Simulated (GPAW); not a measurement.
Consider Li2O (Fm-3m).

```xyz
3
Lattice="0.0000 2.3050 2.3050 2.3050 0.0000 2.3050 2.3050 2.3050 0.0000" Properties=species:S:1:pos:R:3 pbc="T T T"
O     0.0000    0.0000    0.0000
Li    3.4575    3.4575    3.4575
Li    1.1525    1.1525    1.1525
```

Absorber: atom 1, with 8 Li at 2.00 Å (cubic, site symmetry m-3m). Method: GPAW, LDA, full core hole (charged cell), 18-atom cell with 5.6 Å between holes, 5×5×5 k points, dipole transitions, Gaussian full width 0.9 eV up to 4 eV, rising linearly to 3.5 eV at 25 eV.

Q: What does the O K edge look like?

Main maxima up to 24 eV above the zero (height): 2.0 eV (2.49), 6.9 eV (3.42), 13.2 eV (0.44) and 21.0 eV (1.20). A K edge sees empty p states on the absorber. The total-energy difference plus the lowest empty eigenvalue puts the zero at 536.15 eV. One term is added: -8.83 eV, since the hole is spin-paired here and a spin-polarised one costs that much less in the free atom (computed apart). The photon energy is then 527.32 eV. The functional and the charged cell's background leave an error in such absolute values: in the free atom LDA prices this hole 4.1 eV below PBE (computed apart), and PBE is itself good to a few eV.

The O K spectrum (energy from the lowest empty level; intensity scaled to a mean of 1 over the first 20 eV):

```
E (eV)  intensity
  -2.0       0.00
  -1.0       0.00
   0.0       0.07
   1.0       0.87
   2.0       2.49
   3.0       1.40
   4.0       0.15
   5.0       0.67
   6.0       2.41
   7.0       3.40
   8.0       2.00
   9.0       0.89
  10.0       0.33
  11.0       0.18
  12.0       0.31
  13.0       0.43
  14.0       0.38
  15.0       0.34
  16.0       0.53
  17.0       0.85
  18.0       0.92
  19.0       0.88
  20.0       1.05
  21.0       1.20
  22.0       0.99
  23.0       0.63
  24.0       0.42
  25.0       0.38
  26.0       0.41
  27.0       0.46
  28.0       0.51
  29.0       0.54
  30.0       0.56
```

The holes are only 5.6 Å apart, so the shape is probably not converged with cell size; no larger cell was run here. The mesh is coarse (0.27 Å⁻¹ between points), so small maxima may be mesh ripples. Lifetime broadening is put in by hand, and intensities beyond about 20 eV depend on it and on the partial waves; weight that the partial waves miss at high energy is lost. The structure is a published determination, not relaxed.

What the underlying runs cost (GPAW, LDA, Li2O, cutoff 500 eV), all on 4 MPI ranks of Arm Neoverse V2, shared host:

| run | atoms | k-mesh | spectrum's k-mesh | empty bands | core hole | wall time |
| --- | --- | --- | --- | --- | --- | --- |
| SCF | 3 | 9×9×9 | – | – | – | 3.2 s |
| core-level spectrum | 18 | 4×3×4 | 5×5×5 | 90 | FCH | 79 s |

[Banner, clock and machine lines of the logs are left out without a mark of their own.]

[Logs are printed without paths, hosts, clocks, repeated set-up lines and the standing remarks that a program may print on its own settings, such as how far it seeks lower states.]

[Hosts, paths, dates, database ids (printed as entryN), source tags and the programs' standing remarks are cut or masked in the printed files.]

[Lists of maxima count a maximum above −3 eV only where it reaches 4 % of the highest in the window and stands out from its surroundings by 2 % of it (1.5 % where it reaches 55 %); shoulders and weaker maxima are passed over, and of the rest the first, up to two pre-edge ones and the few strongest are named.]
